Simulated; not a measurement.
# Cr_Si (−2) in a 72-atom cell of SiO2 (P3_121)

How does the lattice of SiO2 (P3_121) respond to Cr_Si at charge −2, and which states lie at the filling edge? The model is a cell of 72 host atoms with 1 Si taken out and 1 Cr put in.

Method: plane-wave PAW DFT, r2SCAN; relaxation and single points of a defect supercell at fixed charge in a uniform background.

**1. The structure**

The cell holds 72 atoms: 23 Si, 48 O and 1 Cr. Its edges and angles: a = 9.842 Å, b = 9.842 Å, c = 10.833 Å, α = 90.0°, β = 90.0°, γ = 120.0°. It derives from SiO2 (space group P3_121). Nearest the centre at fractional (0.266, 0.266, 0.500): Cr10 at 0.00 Å, O9 at 1.61 Å, O14 at 1.61 Å, O16 at 1.62 Å, O4 at 1.62 Å, Si30 at 3.06 Å, Si38 at 3.06 Å, Si12 at 3.06 Å. The cell carries charge −2.

The host's dielectric constants go in as inputs: (2.49, 2.49, 2.52) for the electrons alone, (4.64, 4.64, 4.86) with the ions, computed on the host (DFPT, PBEsol, on the r2SCAN cell), and a cell off the functional's own equilibrium shifts the ionic part.

The cell's shortest repeat is 9.8 Å.

**2. Relaxation, r2SCAN**

Each atom starts 0.05 Å or so off its site in a random direction: a symmetric start keeps its symmetry, and would miss off-centre moves and Jahn–Teller distortions. Forces are taken at one point at (¼, ¼, ¼). The cell holds 2 electrons more than the neutral one, with a uniform background that keeps it neutral on the whole.

File qm2.relax/input.yaml:

```yaml
crystal:
  lattice:
    - [9.84220413, 0.0, 0.0]
    - [-4.92110207, 8.52359881, 0.0]
    - [0.0, 0.0, 10.83306953]
  atoms:
    - { symbol: Si, position: [0.26551436, 0.26551436, 0.0] }
    - { symbol: Si, position: [0.0, 0.23448564, 0.33333333] }
    - { symbol: Si, position: [0.23448564, 0.0, 0.16666667] }
    - { symbol: O, position: [0.13451903, 0.2066065, 0.39229212] }
    - { symbol: O, position: [0.2933935, 0.42791253, 0.05895878] }
    - { symbol: O, position: [0.07208747, 0.36548097, 0.22562545] }
    - { symbol: O, position: [0.2066065, 0.13451903, 0.10770788] }
    - { symbol: O, position: [0.36548097, 0.07208747, 0.27437455] }
    - { symbol: O, position: [0.42791253, 0.2933935, 0.44104122] }
    - { symbol: Cr, position: [0.26551436, 0.26551436, 0.5] }
    - { symbol: Si, position: [0.0, 0.23448564, 0.83333333] }
    - { symbol: Si, position: [0.23448564, 0.0, 0.66666667] }
    - { symbol: O, position: [0.13451903, 0.2066065, 0.89229212] }
    - { symbol: O, position: [0.2933935, 0.42791253, 0.55895878] }
    - { symbol: O, position: [0.07208747, 0.36548097, 0.72562545] }
    - { symbol: O, position: [0.2066065, 0.13451903, 0.60770788] }
    - { symbol: O, position: [0.36548097, 0.07208747, 0.77437455] }
    - { symbol: O, position: [0.42791253, 0.2933935, 0.94104122] }
    - { symbol: Si, position: [0.26551436, 0.76551436, 0.0] }
    - { symbol: Si, position: [0.0, 0.73448564, 0.33333333] }
    - { symbol: Si, position: [0.23448564, 0.5, 0.16666667] }
    - { symbol: O, position: [0.13451903, 0.7066065, 0.39229212] }
    - { symbol: O, position: [0.2933935, 0.92791253, 0.05895878] }
    - { symbol: O, position: [0.07208747, 0.86548097, 0.22562545] }
    - { symbol: O, position: [0.2066065, 0.63451903, 0.10770788] }
    - { symbol: O, position: [0.36548097, 0.57208747, 0.27437455] }
    - { symbol: O, position: [0.42791253, 0.7933935, 0.44104122] }
    - { symbol: Si, position: [0.26551436, 0.76551436, 0.5] }
    - { symbol: Si, position: [0.0, 0.73448564, 0.83333333] }
    - { symbol: Si, position: [0.23448564, 0.5, 0.66666667] }
    - { symbol: O, position: [0.13451903, 0.7066065, 0.89229212] }
    - { symbol: O, position: [0.2933935, 0.92791253, 0.55895878] }
    - { symbol: O, position: [0.07208747, 0.86548097, 0.72562545] }
    - { symbol: O, position: [0.2066065, 0.63451903, 0.60770788] }
    - { symbol: O, position: [0.36548097, 0.57208747, 0.77437455] }
    - { symbol: O, position: [0.42791253, 0.7933935, 0.94104122] }
    - { symbol: Si, position: [0.76551436, 0.26551436, 0.0] }
    - { symbol: Si, position: [0.5, 0.23448564, 0.33333333] }
    - { symbol: Si, position: [0.73448564, 0.0, 0.16666667] }
    - { symbol: O, position: [0.63451903, 0.2066065, 0.39229212] }
    - { symbol: O, position: [0.7933935, 0.42791253, 0.05895878] }
    - { symbol: O, position: [0.57208747, 0.36548097, 0.22562545] }
    - { symbol: O, position: [0.7066065, 0.13451903, 0.10770788] }
    - { symbol: O, position: [0.86548097, 0.07208747, 0.27437455] }
    - { symbol: O, position: [0.92791253, 0.2933935, 0.44104122] }
    - { symbol: Si, position: [0.76551436, 0.26551436, 0.5] }
    - { symbol: Si, position: [0.5, 0.23448564, 0.83333333] }
    - { symbol: Si, position: [0.73448564, 0.0, 0.66666667] }
    - { symbol: O, position: [0.63451903, 0.2066065, 0.89229212] }
    - { symbol: O, position: [0.7933935, 0.42791253, 0.55895878] }
    - { symbol: O, position: [0.57208747, 0.36548097, 0.72562545] }
    - { symbol: O, position: [0.7066065, 0.13451903, 0.60770788] }
    - { symbol: O, position: [0.86548097, 0.07208747, 0.77437455] }
    - { symbol: O, position: [0.92791253, 0.2933935, 0.94104122] }
    - { symbol: Si, position: [0.76551436, 0.76551436, 0.0] }
    - { symbol: Si, position: [0.5, 0.73448564, 0.33333333] }
    - { symbol: Si, position: [0.73448564, 0.5, 0.16666667] }
    - { symbol: O, position: [0.63451903, 0.7066065, 0.39229212] }
    - { symbol: O, position: [0.7933935, 0.92791253, 0.05895878] }
    - { symbol: O, position: [0.57208747, 0.86548097, 0.22562545] }
    - { symbol: O, position: [0.7066065, 0.63451903, 0.10770788] }
    - { symbol: O, position: [0.86548097, 0.57208747, 0.27437455] }
    - { symbol: O, position: [0.92791253, 0.7933935, 0.44104122] }
    - { symbol: Si, position: [0.76551436, 0.76551436, 0.5] }
    - { symbol: Si, position: [0.5, 0.73448564, 0.83333333] }
    - { symbol: Si, position: [0.73448564, 0.5, 0.66666667] }
    - { symbol: O, position: [0.63451903, 0.7066065, 0.89229212] }
    - { symbol: O, position: [0.7933935, 0.92791253, 0.55895878] }
    - { symbol: O, position: [0.57208747, 0.86548097, 0.72562545] }
    - { symbol: O, position: [0.7066065, 0.63451903, 0.60770788] }
    - { symbol: O, position: [0.86548097, 0.57208747, 0.77437455] }
    - { symbol: O, position: [0.92791253, 0.7933935, 0.94104122] }
  host:
    repeats: [2, 2, 2]
    atoms:
      - { symbol: Si, position: [0.53102872, 0.53102872, 0.0] }
      - { symbol: Si, position: [0.0, 0.46897128, 0.66666667] }
      # ... 7 more atoms of the perfect host
total_charge: -2
basis:
  ecutwfc: 500
  xc_grid: 2
hamiltonian:
  xc: r2scan
  pseudopotentials: { kind: paw, paw: { folder: soft_1 } }
kpoints:
  mp_grid: { grid: [1, 1, 1], shift: [0.25, 0.25, 0.25] }
scf:
  occupations: { method: fixed }
  max_iter: 80
output:
  forces: true
  charged_corrections:
    epsilon: [2.49, 2.49, 2.52]
    static_epsilon: [4.64, 4.64, 4.86]
    defect_position: [0.265514, 0.265514, 0.5]
relax:
  f_tol: 0.02
  max_steps: 80
  random_displacement: { amplitude: 0.05, seed: 2073 }
checkpoint:
  write: "../qm2.relax.run"
  compress: false
  write_wavefunctions: true
  write_every: 100000
```

Command:

```sh
dft run input.yaml --threads 4 --pin off --max-ram 15073MiB --backend cpu --events-out ev --progress --plain --runs-dir out
```

Numbers of over 12 decimals in the logs are rounded to 6 here.

Log:

```text
[... repeated set-up lines and file paths are left out, and long positions are rounded to six places ...]
Engine: dft, aarch64-unknown-linux-gnu
Pseudopotentials: kind: paw
Pseudopotential: Si, paw, valence charge 4, recommended cutoff 500 eV (meta_gga), soft_1/Si.paw
Pseudopotential: O, paw, valence charge 6, recommended cutoff 500 eV (meta_gga), soft_1/O.paw
Pseudopotential: Cr, paw, valence charge 14, recommended cutoff 500 eV (meta_gga), soft_1/Cr.paw
Functional definition: r2SCAN
  parameter k0 = 0.174
  parameter k1 = 0.065
  parameter a1 = 4.9479
  exchange = r2scan_x(k0 = k0, k1 = k1, a1 = a1)
  correlation = r2scan_c
Crystal: 72 atoms, lattice volume = 908.797 Å³
Basis set: ecut = 500 eV, 23025 PW (Γ), exchange–correlation on 144×144×160 points (8 copies of the dense FFT grid, shifted against one another)
Bands: 270, of which v1, the nominal top of the filled ones, is band 198 counted from 1 (197 counted from 0)
Symmetry: 1 space group operations
k-points: 1
Non-local potential: Si, projectors of the file, l = 0: 2, l = 1: 2, l = 2: 1
Non-local potential: O, projectors of the file, l = 0: 2, l = 1: 2, l = 2: 1
Non-local potential: Cr, projectors of the file, l = 0: 3, l = 1: 2, l = 2: 3, l = 3: 1
PAW form: soft (Blöchl's): semilocal exchange-correlation on the pseudo side does not see the compensation charge
PAW frozen core: Si, regenerated for the run's functional (the file was generated under x = pbe(κ = 0.804, μ = 0.219515), c = pbe(β = 0.066725))
PAW frozen core: O, regenerated for the run's functional (the file was generated under x = pbe(κ = 0.804, μ = 0.219515), c = pbe(β = 0.066725))
PAW frozen core: Cr, regenerated for the run's functional (the file was generated under x = pbe(κ = 0.804, μ = 0.219515), c = pbe(β = 0.066725))
PAW one-centre angular grid: Si, 302 points (default); XC on 160 Gauss nodes
PAW one-centre angular grid: O, 302 points (default); XC on 160 Gauss nodes
PAW one-centre angular grid: Cr, 590 points (default); XC on 160 Gauss nodes
Initial density: superposition of atomic densities (chi_scale 0.1, normalization cell, long waves kept (reshape's long-wave potential 0.45 eV rms))
Initial wavefunctions: pseudopotential atomic-orbital guess
Functional: x = r2scan, c = r2scan; τ floored in thin density (d = 2e-4 eV/Å³)
SCF iter   1: F=—  HF=-45473.011169 eV  |F-HF|=—  |Δ(HF+E_count)|=         —  Δρ=1.28e-1  dr2=1.66e2  dr2_τ=1.56e1  ethr=3.10e-3  ⟨swp⟩=4.0  Hψ=875  notcnv=0  defer=69
preconditioner: auto → Resta (q_TF=auto, 2.376 Å⁻¹)  ε∞=2.7  [insulator: Δε(μ)=1.343 eV  Ē_g=18.733 eV  n_scr=212 (ndim 8)  ℏωp=24.3 eV  f_vac=0.005  ε∞_Penn≈2.7]
SCF iter   2: F=—  HF=-45445.667335 eV  |F-HF|=—  |Δ(HF+E_count)|=    2.73e1  Δρ=9.33e-2  dr2=1.04e2  dr2_τ=4.17e0  ethr=3.10e-3  ⟨swp⟩=4.0  Hψ=632  notcnv=0  defer=70
SCF iter   3: F=—  HF=-45451.299763 eV  |F-HF|=—  |Δ(HF+E_count)|=    5.63e0  Δρ=7.57e-2  dr2=7.23e1  dr2_τ=1.98e0  ethr=3.10e-3  ⟨swp⟩=3.0  Hψ=679  notcnv=0  defer=69
SCF iter   4: F=—  HF=-45444.012535 eV  |F-HF|=—  |Δ(HF+E_count)|=    7.29e0  Δρ=4.20e-2  dr2=2.69e1  dr2_τ=3.46e-1  ethr=3.10e-3  ⟨swp⟩=4.0  Hψ=485  notcnv=0  defer=69
SCF iter   5: F=—  HF=-45440.449366 eV  |F-HF|=—  |Δ(HF+E_count)|=    3.56e0  Δρ=2.82e-2  dr2=9.00e0  dr2_τ=4.50e-1  ethr=3.10e-3  ⟨swp⟩=3.0  Hψ=434  notcnv=0  defer=69
SCF iter   6: F=—  HF=-45440.267942 eV  |F-HF|=—  |Δ(HF+E_count)|=   1.81e-1  Δρ=2.91e-2  dr2=8.04e0  dr2_τ=2.48e-1  ethr=2.27e-3  ⟨swp⟩=2.0  Hψ=283  notcnv=0  defer=70
SCF iter   7: F=—  HF=-45440.053342 eV  |F-HF|=—  |Δ(HF+E_count)|=   2.15e-1  Δρ=1.96e-2  dr2=6.22e0  dr2_τ=8.08e-2  ethr=2.03e-3  ⟨swp⟩=1.0  Hψ=278  notcnv=0  defer=68
SCF iter   8: F=—  HF=-45440.574216 eV  |F-HF|=—  |Δ(HF+E_count)|=   5.21e-1  Δρ=3.27e-2  dr2=1.80e1  dr2_τ=2.97e-1  ethr=1.57e-3  ⟨swp⟩=3.0  Hψ=210  notcnv=0  defer=70  recentre
SCF iter   9: F=—  HF=-45440.064280 eV  |F-HF|=—  |Δ(HF+E_count)|=   5.10e-1  Δρ=2.65e-2  dr2=7.92e0  dr2_τ=1.66e-1  ethr=1.57e-3  ⟨swp⟩=2.0  Hψ=279  notcnv=0  defer=68
SCF iter  10: F=—  HF=-45439.947015 eV  |F-HF|=—  |Δ(HF+E_count)|=   1.17e-1  Δρ=2.39e-2  dr2=6.10e0  dr2_τ=1.21e-1  ethr=1.57e-3  ⟨swp⟩=2.0  Hψ=203  notcnv=0  defer=68
SCF iter  11: F=—  HF=-45440.166900 eV  |F-HF|=—  |Δ(HF+E_count)|=   2.20e-1  Δρ=1.98e-2  dr2=6.97e0  dr2_τ=1.00e-1  ethr=1.54e-3  ⟨swp⟩=2.0  Hψ=206  notcnv=0  defer=69
SCF iter  12: F=—  HF=-45440.051045 eV  |F-HF|=—  |Δ(HF+E_count)|=   1.16e-1  Δρ=1.83e-2  dr2=6.02e0  dr2_τ=5.67e-2  ethr=1.54e-3  ⟨swp⟩=1.0  Hψ=278  notcnv=0  defer=68
SCF iter  13: F=—  HF=-45439.932688 eV  |F-HF|=—  |Δ(HF+E_count)|=   1.18e-1  Δρ=2.26e-2  dr2=5.52e0  dr2_τ=1.29e-1  ethr=1.52e-3  ⟨swp⟩=2.0  Hψ=203  notcnv=0  defer=68
SCF iter  14: F=—  HF=-45439.905589 eV  |F-HF|=—  |Δ(HF+E_count)|=   2.71e-2  Δρ=9.04e-3  dr2=2.69e-1  dr2_τ=2.63e-2  ethr=1.39e-3  ⟨swp⟩=1.0  Hψ=278  notcnv=0  defer=68
SCF iter  15: F=—  HF=-45439.906470 eV  |F-HF|=—  |Δ(HF+E_count)|=   8.81e-4  Δρ=1.10e-2  dr2=6.58e-1  dr2_τ=2.20e-2  ethr=6.80e-5  ⟨swp⟩=2.0  Hψ=204  notcnv=0  defer=70
SCF iter  16: F=—  HF=-45439.902487 eV  |F-HF|=—  |Δ(HF+E_count)|=   3.98e-3  Δρ=8.95e-3  dr2=1.24e0  dr2_τ=2.06e-2  ethr=6.80e-5  ⟨swp⟩=1.0  Hψ=202  notcnv=0  defer=68
SCF iter  17: F=—  HF=-45439.889552 eV  |F-HF|=—  |Δ(HF+E_count)|=   1.29e-2  Δρ=1.50e-2  dr2=2.01e0  dr2_τ=5.44e-2  ethr=6.80e-5  ⟨swp⟩=2.0  Hψ=204  notcnv=0  defer=70
SCF iter  18: F=—  HF=-45439.905169 eV  |F-HF|=—  |Δ(HF+E_count)|=   1.56e-2  Δρ=2.43e-2  dr2=6.72e0  dr2_τ=1.21e-1  ethr=6.80e-5  ⟨swp⟩=2.0  Hψ=204  notcnv=0  defer=70  recentre
SCF iter  19: F=—  HF=-45439.896884 eV  |F-HF|=—  |Δ(HF+E_count)|=   8.28e-3  Δρ=2.00e-2  dr2=4.25e0  dr2_τ=8.84e-2  ethr=6.80e-5  ⟨swp⟩=2.0  Hψ=203  notcnv=0  defer=68
SCF iter  20: F=—  HF=-45439.894225 eV  |F-HF|=—  |Δ(HF+E_count)|=   2.66e-3  Δρ=8.98e-3  dr2=1.20e0  dr2_τ=2.30e-2  ethr=6.80e-5  ⟨swp⟩=2.0  Hψ=205  notcnv=0  defer=70
SCF iter  21: F=—  HF=-45439.898096 eV  |F-HF|=—  |Δ(HF+E_count)|=   3.87e-3  Δρ=8.35e-3  dr2=9.56e-1  dr2_τ=1.30e-2  ethr=6.80e-5  ⟨swp⟩=2.0  Hψ=204  notcnv=0  defer=70
SCF iter  22: F=—  HF=-45439.889164 eV  |F-HF|=—  |Δ(HF+E_count)|=   8.93e-3  Δρ=6.38e-3  dr2=4.16e-1  dr2_τ=8.19e-3  ethr=6.80e-5  ⟨swp⟩=1.0  Hψ=202  notcnv=0  defer=68
SCF iter  23: F=—  HF=-45439.884411 eV  |F-HF|=—  |Δ(HF+E_count)|=   4.75e-3  Δρ=5.54e-3  dr2=9.42e-2  dr2_τ=6.59e-3  ethr=6.80e-5  ⟨swp⟩=1.0  Hψ=202  notcnv=0  defer=68
SCF iter  24: F=—  HF=-45439.883651 eV  |F-HF|=—  |Δ(HF+E_count)|=   7.59e-4  Δρ=5.55e-3  dr2=4.81e-1  dr2_τ=7.12e-3  ethr=2.38e-5  ⟨swp⟩=1.0  Hψ=278  notcnv=0  defer=68  recentre
[...]
relax step   1: F+E_penalty+E_count = -45439.88287564 eV  Δ(F+E_penalty+E_count) = +0.000e0 eV  max|allowed force component| = 6.828e0 eV/Å  Δτ_max = 0.0000 Å  (37 SCF iters, dr2 threshold 1.00e-5 eV, accepted)
[... the SCF cycles and remarks between the steps are left out from here to the last step ...]
relax step   2: F+E_penalty+E_count = -45443.08622185 eV  Δ(F+E_penalty+E_count) = -3.203e0 eV  max|allowed force component| = 3.950e0 eV/Å  Δτ_max = 0.0901 Å  (33 SCF iters, dr2 threshold 1.00e-4 eV, accepted)
relax step   3: F+E_penalty+E_count = -45445.55354184 eV  Δ(F+E_penalty+E_count) = -2.467e0 eV  max|allowed force component| = 1.043e0 eV/Å  Δτ_max = 0.1778 Å  (45 SCF iters, dr2 threshold 1.00e-4 eV, accepted)
relax step   4: F+E_penalty+E_count = -45446.23611805 eV  Δ(F+E_penalty+E_count) = -6.826e-1 eV  max|allowed force component| = 5.057e-1 eV/Å  Δτ_max = 0.2000 Å  (12 SCF iters, dr2 threshold 7.58e-5 eV, accepted)
relax step   5: F+E_penalty+E_count = -45446.38569306 eV  Δ(F+E_penalty+E_count) = -1.496e-1 eV  max|allowed force component| = 4.420e-1 eV/Å  Δτ_max = 0.1891 Å  (7 SCF iters, dr2 threshold 1.78e-5 eV, accepted)
relax step   6: F+E_penalty+E_count = -45446.41296121 eV  Δ(F+E_penalty+E_count) = -2.727e-2 eV  max|allowed force component| = 6.447e-1 eV/Å  Δτ_max = 0.2000 Å  (8 SCF iters, dr2 threshold 4.59e-5 eV, accepted)
relax step   7: F+E_penalty+E_count = -45446.45235216 eV  Δ(F+E_penalty+E_count) = -3.939e-2 eV  max|allowed force component| = 2.533e-1 eV/Å  Δτ_max = 0.1068 Å  (7 SCF iters, dr2 threshold 1.00e-4 eV, accepted)
relax step   8: F+E_penalty+E_count = -45446.45568418 eV  Δ(F+E_penalty+E_count) = -3.332e-3 eV  max|allowed force component| = 9.590e-2 eV/Å  Δτ_max = 0.0263 Å  (6 SCF iters, dr2 threshold 9.90e-6 eV, accepted)
relax step   9: F+E_penalty+E_count = -45446.45725630 eV  Δ(F+E_penalty+E_count) = -1.572e-3 eV  max|allowed force component| = 5.953e-2 eV/Å  Δτ_max = 0.0215 Å  (7 SCF iters, dr2 threshold 1.32e-6 eV, accepted)
relax step  10: F+E_penalty+E_count = -45446.45772311 eV  Δ(F+E_penalty+E_count) = -4.668e-4 eV  max|allowed force component| = 4.983e-3 eV/Å  Δτ_max = 0.0070 Å  (6 SCF iters, dr2 threshold 5.08e-7 eV, accepted)
iter 1 solved again at ethr=1.11e-10 eV; its pass at ethr=3.10e-3 eV (dr2=4.41e-7 eV) is discarded
SCF iter   1: F=—  HF=-45446.457723 eV  |F-HF|=—  |Δ(HF+E_count)|=         —  Δρ=8.07e-6  dr2=4.41e-7  dr2_τ=5.28e-8  ethr=1.11e-10  ⟨swp⟩=1.0  Hψ=614  notcnv=0  defer=65
SCF iter   2: F=-45446.457723 eV  HF=-45446.457723 eV  |F-HF|=6.66e-9  |Δ(HF+E_count)|=   3.19e-8  Δρ=3.33e-6  dr2=8.31e-8  dr2_τ=9.82e-9  ethr=2.53e-11  ⟨swp⟩=4.0  Hψ=953  notcnv=0
SCF 11 converged in 2 iterations: F = -45446.457723 eV  dr2 = 8.31e-8
relax step  11: F+E_penalty+E_count = -45446.45772330 eV  Δ(F+E_penalty+E_count) = -1.961e-7 eV  max|allowed force component| = 4.986e-3 eV/Å  Δτ_max = 0.0000 Å  (2 SCF iters, accepted)
NSCF: frozen V_eff on 1 k-points
the band table was solved once a step of the walk had ended and its energy, with any forces and stress, was formed, with the checks that follow a solve (1443 applications of the Hamiltonian). They found nothing against the state; [...]
iter 1 solved again at ethr=2.10e-11 eV; its pass at ethr=3.10e-3 eV (dr2=8.31e-8 eV) is discarded
SCF iter   1: F=—  HF=-45446.457723 eV  |F-HF|=—  |Δ(HF+E_count)|=         —  Δρ=3.33e-6  dr2=8.31e-8  dr2_τ=9.83e-9  ethr=2.10e-11  ⟨swp⟩=1.0  Hψ=751  notcnv=0
SCF iter   2: F=-45446.457723 eV  HF=-45446.457723 eV  |F-HF|=5.52e-9  |Δ(HF+E_count)|=   2.14e-8  Δρ=2.31e-6  dr2=3.67e-8  dr2_τ=1.58e-9  ethr=2.10e-11  ⟨swp⟩=5.0  Hψ=698  notcnv=0
SCF 12 converged in 2 iterations: F = -45446.457723 eV  dr2 = 3.67e-8
NSCF: frozen V_eff on 1 k-points
the band table was solved once a step of the walk had ended and its energy, with any forces and stress, was formed, with the checks that follow a solve (941 applications of the Hamiltonian). They found nothing against the state; [...]
SCF converged after 2 iterations
Free energy (F): -45446.457723 eV
Harris-Foulkes:  -45446.457723 eV  (|F-HF|=5.52e-9)
Internal energy: -45446.457723 eV  (E = F + TS)
E sigma→0 (E₀):  -45446.457723 eV
Fermi energy:    8.803609 eV
--- Per-component energies (eV) ---
  E_band       = -2179.936228
  E_kinetic    = 9677.998949
  E_local      = -25591.887124  (includes V_loc(G=0)·N_el)
  E_nonlocal   = 3025.937790
  E_hartree    = 9609.583639
  E_xc         = -4795.137955
  E_vxc        = -6355.043144  (∫ρ·V_xc dr)
  E_paw        = -21118.217921  (= ΣΔE_a)
  E_vpaw       = -2554.421514  (= ΣTr[D̂ρ^β])
  E_aug_tail   = 0.013813  (compensation charges beyond the density's cutoff)
  E_vtau       = 398.292234  (kinetic-family band-sum trace: ∫τ·v_τ [+ j·A + Jᵃ·Aᵃ] dr)
  E_ewald      = -16251.185451
  E_core_change = -3.563462  (= ΣΔE_core)
  E_smearing   = -0.000000  (= −TS)
  E_closure    = -0.000000  (closes the sum)
  E_deformation_potential = -23.870562  (in the stress; not in F)
  Σ components = -45446.457723   (vs F -45446.457723, Δ=0.00e0)
--- Forces (eV/Å), atoms counted from 1 ---
  atom   1  Si     0.00151935     0.00179641     0.00130393
  atom   2  Si    -0.00228171     0.00143431    -0.00437227
  [... 1 atom left out ...]
  atom   4  O      0.00060067    -0.00394644     0.00180000
  [... 4 atoms left out ...]
  atom   9  O     -0.00061628    -0.00119608     0.00259851
  atom  10  Cr     0.00261422     0.00238547    -0.00213976
  [... 1 atom left out ...]
  atom  12  Si    -0.00033863    -0.00158429     0.00301565
  [... 1 atom left out ...]
  atom  14  O     -0.00066549     0.00143822     0.00185053
  [... 1 atom left out ...]
  atom  16  O      0.00056652    -0.00115166    -0.00162855
  [... 13 atoms left out ...]
  atom  30  Si     0.00395446    -0.00079994     0.00208194
  [... 1 atom left out ...]
  atom  32  O      0.00069485     0.00013999    -0.00066958
  [... 5 atoms left out ...]
  atom  38  Si    -0.00151345     0.00247909    -0.00140187
  [... 34 atoms left out ...]
  max |Σ_I F_I| component: 1.36e-3 eV/Å
--- Charged-cell corrections in eV (Makov–Payne, q = -2.000 e, ε = [4.640, 4.640, 4.860]) ---
  F (periodic)     = -45446.457723  (uncorrected; the corrections below are reported, never added to it)
  E_corr1          = +1.791898  (monopole, q²α_M/2ε̄L, of the cell on which ε is isotropic)
  F Makov-Payne    = -45444.665825  (F + E_corr1; no measured alignment; for a localised charge, not one spread in a band: unchecked)
  no potential alignment in this run, which stands beside a crystal: run the host's input off dft write-host-input, and read the two finished runs by dft place-levels (neither reads a slab, a wire or a sheet, whose cell leaves a vacuum)
--- Band table (eV) ---
  k-point 0: bands = ["-65.5651", "-36.0285", "-35.8057", "-35.7088", [... 262 left out ...] "14.8006", "14.8959", "14.9336", "14.9868"]
--- Relaxed structure (11 steps of the walk, 11 accepted, 0 SCFs on fresh bases) ---
  F+E_penalty+E_count = -45446.45772330 eV   max|allowed force component| = 4.986e-3 eV/Å
  atoms:
    - { symbol: Si, position: [0.269496, 0.269909, -0.000764] }
    - { symbol: Si, position: [0.004657, 0.219521, 0.331470] }
    [... 1 atom left out ...]
    - { symbol: O, position: [0.126970, 0.169421, 0.368523] }
    [... 4 atoms left out ...]
    - { symbol: O, position: [0.482055, 0.336052, 0.435298] }
    - { symbol: Cr, position: [0.276101, 0.276502, 0.499352] }
    [... 1 atom left out ...]
    - { symbol: Si, position: [0.219033, 0.004972, 0.666954] }
    [... 1 atom left out ...]
    - { symbol: O, position: [0.335715, 0.482508, 0.563290] }
    [... 1 atom left out ...]
    - { symbol: O, position: [0.168698, 0.127136, 0.629968] }
    [... 13 atoms left out ...]
    - { symbol: Si, position: [0.243330, 0.515702, 0.664824] }
    [... 1 atom left out ...]
    - { symbol: O, position: [0.284335, 0.938896, 0.555782] }
    [... 5 atoms left out ...]
    - { symbol: Si, position: [0.515231, 0.243765, 0.333672] }
    [... 34 atoms left out ...]
```

Wall time 4.4 min (4 threads of Arm Neoverse V2, shared host); peak memory 2.2 GiB.

(Continued in part 2 of 2.)

[Logs are printed without paths, hosts, clocks, repeated set-up lines and the standing remarks that a program may print on its own settings, such as how far it seeks lower states.]

[Hosts, paths, dates, database ids (printed as entryN), source tags and the programs' standing remarks are cut or masked in the printed files.]

[A defect's name tells the site on which it was built; relaxed atoms can leave that site.]

[For some hosts the program warned that the k-mesh of the response run may be too coarse for force constants and the static dielectric constant; such warnings are not shown here.]
